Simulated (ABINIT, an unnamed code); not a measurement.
# A GW run on SnS2 (Berndtite-2T) in ABINIT, with inputs changed

What do changed inputs do to GW on SnS2 (Berndtite-2T)?

Program: ABINIT 10.8.3. Level of theory: PBE and many-body steps on it, plane waves. Results are calculated unless marked as measured.

This is a report of a sequence of runs, with most program output left out.

The database entry behind the starting cell differs from later determinations by our own check (c about 0.5 % short), so it need not match the best structure at ambient conditions.

## 1. The structure

It takes space group P-3m1 (No. 164, trigonal). Conventional cell: a = 3.639 Å, b = 3.639 Å, c = 5.868 Å, α = 90.00°, β = 90.00°, γ = 120.00°. Nearest to Sn lie 6 S at 2.56 Å. Nearest to S lie 3 Sn at 2.56 Å. Farther neighbours and most contacts between anions are not listed.

The cell and positions come from the Crystallography Open Database and are kept as given unless a step says otherwise.

## 2. Screening, 3×3×4 mesh, 193 bands, screening to 176.9 eV

This step: ABINIT 10.8.3; RPA screening on PBE, plane waves, norm-conserving pseudopotentials.

The RPA dielectric matrix is built and inverted for each q.

run.abi

```
acell 3*1.0 Angstrom
rprim 
  3.639000000016 -0.000000000004 0.000000000000
  -1.819500000005 3.151466444388 0.000000000000
  0.000000000000 0.000000000000 5.868000000000
ntypat 2
znucl 50 16
natom 3
typat 1 2 2
xred 
  0.000000000000 0.000000000000 0.000000000000
  0.333333333333 0.666666666667 0.250000000000
  0.666666666667 0.333333333333 0.750000000000
pp_dirpath "pseudos"
pseudos "Sn.upf, S.upf"
ecut 38
ngkpt 3 3 4
nshiftk 1
shiftk 0 0 0
kptopt 1
chksymbreak 0
istwfk *1
occopt 1
irdwfk 1
optdriver 3
nband 193
ecuteps 6.5
inclvkb 2
awtr 1
symchi 1
indata_prefix "in"
outdata_prefix "out"
tmpdata_prefix "tmp"
```

On the command line:

```
> OMP_NUM_THREADS=1 mpirun -n 8 abinit run.abi > log
```

It took 3 min on 8 MPI ranks of Arm Neoverse N1, shared host; peak memory 2.2 GiB.

This step gave:

| Quantity | Value |
| --- | --- |
| ε∞ with local fields, on this mesh, along the program's q direction | 10.85 |
| the same without local fields | 12.63 |
| plasma frequency | 26.39 eV |
| plane waves in the screening matrix | 373 |

Local fields lower ε∞ by 14 %. On a Γ-centred mesh this coarse the value itself is usually too large, while a short band sum pulls it down.

## 3. Base

The self-energy is evaluated for the states that the input lists, and the levels follow from it, in one-shot runs by the linearised quasiparticle equation.

This step: G0W0 on PBE, plane waves, norm-conserving pseudopotentials.

run.abi, as its differences from that of step 2:

```diff
@@ -24,8 +24,17 @@
 irdwfk 1
-optdriver 3
+optdriver 4
 nband 193
+gwcalctyp 0
+ecutsigx 38
+symsigma 1
+nkptgw 2
+kptgw 
+  0.0000000000 0.0000000000 0.0000000000
+  -0.3333333333 0.0000000000 0.2500000000
+bdgw 
+  15 19
+  16 19
 ecuteps 6.5
-inclvkb 2
-awtr 1
-symchi 1
+irdscr 1
+ppmodel 1
 indata_prefix "in"
```

Run time: 48 s. Hardware: 8 MPI ranks; peak memory 2.2 GiB.

Numbers from this step:

```
G0W0 gap on the points computed              : 2.75 eV
starting gap on the mesh                     : 1.733 eV
k of the valence top                         : 0, 0, 0
k of the conduction bottom                   : -0.3333, 0, 0.25
Z at the valence top                         : 0.78
Z at the conduction bottom                   : 0.803
least direct G0W0 gap on the computed points : 2.989 eV
```

The gap on the mesh goes from 1.73 eV to 2.75 eV, a correction of +1.02 eV.

## 4. Smaller part of the screening matrix

run.abi, as its differences from that of step 3:

```diff
@@ -36,3 +36,3 @@
   16 19
-ecuteps 6.5
+ecuteps 3.2
 irdscr 1
```

Run time: 16 s. Hardware: 8 MPI ranks; peak memory 1.5 GiB; 1.9 min of CPU time.

Numbers from this step:

```
G0W0 gap on the points computed              : 2.669 eV
starting gap on the mesh                     : 1.733 eV
k of the valence top                         : 0, 0, 0
k of the conduction bottom                   : -0.3333, 0, 0.25
Z at the valence top                         : 0.784
Z at the conduction bottom                   : 0.806
least direct G0W0 gap on the computed points : 2.948 eV
```

## 5. Point off the mesh

run.abi, as its differences from that of step 4:

```diff
@@ -29,10 +29,8 @@
 symsigma 1
-nkptgw 2
+nkptgw 1
 kptgw 
-  0.0000000000 0.0000000000 0.0000000000
-  -0.3333333333 0.0000000000 0.2500000000
+  0.137 0.291 0
 bdgw 
-  15 19
-  16 19
-ecuteps 3.2
+  17 18
+ecuteps 6.5
 irdscr 1
```

The job ended after 3.4 s (8 MPI ranks; peak memory 0.35 GiB).

The run stopped with an error after 3.4 s.

The program's words: k-point [ 1.3700E-01,  2.9100E-01,  0.0000E+00]  not in the list of k points treated in the preparatory SCF run. Change kptgw, or shiftk of previous run.

The fault put into this input: point off the mesh.

## 6. Side by side

Times are wall times on 8 MPI ranks of Arm Neoverse N1, shared host. The host was busy with other work, so they are no guide to cost. A run's time includes the screening step that it read.

```
                                 run   mesh  bands  screening cutoff (eV)  DFT gap (eV)  gap on the mesh (eV)  direct (eV)  ε∞ used     time
                                base  3×3×4    193                  176.9         1.733                 2.750        2.989    10.85  3.8 min
smaller part of the screening matrix  3×3×4    193                   87.1         1.733                 2.669        2.948    10.85  3.2 min
```

## 7. Summary of results

```json
{
 "base": "2.750 eV",
 "smaller part of the screening matrix": "2.669 eV",
 "known limits": "not at the basis limit; no spin-orbit coupling; coarse k mesh"
}
```

**Reading.** Smaller part of the screening matrix: −0.081 eV against base (keys changed: ecuteps). Bands and cutoff are finite, so the gap is not at the basis limit. The miss can reach some tenths of an eV and take either sign; the mesh is an error of its own. In the G0W0 runs levels were corrected at 2 k points alone, so a gap called «on the mesh» is the least over those, and an edge elsewhere would be missed. A denser mesh or path gives a starting gap of 1.42 eV: the GW mesh misses a band edge, so its gaps are not the fundamental one. The 3×3×4 mesh is coarse for this cell, which bears on the long-range parts of exchange and screening. The many-body steps are scalar-relativistic: spin-orbit coupling is not in them.

[Paths, hosts, dates, memory and timing lines, banners, echoed tables and standing remarks are left out of the program output.]

[Logs are printed without paths, hosts, clocks, repeated set-up lines and the standing remarks that a program may print on its own settings, such as how far it seeks lower states.]

[Runs of the session that timed out or met a known fault of the program may be left out.]

[Hosts, paths, dates, database ids (printed as entryN), source tags and the programs' standing remarks are cut or masked in the printed files.]

[G0W0 gaps are taken among the corrected bands and points alone; a level outside them can change the order at an edge.]

[Where the unnamed code stands beside ABINIT at settings called matched, ABINIT's density can come from a denser mesh and the files from another edition; pairs whose starting gaps differed by over 0.03 eV were left out, so agreement reads better than it is.]
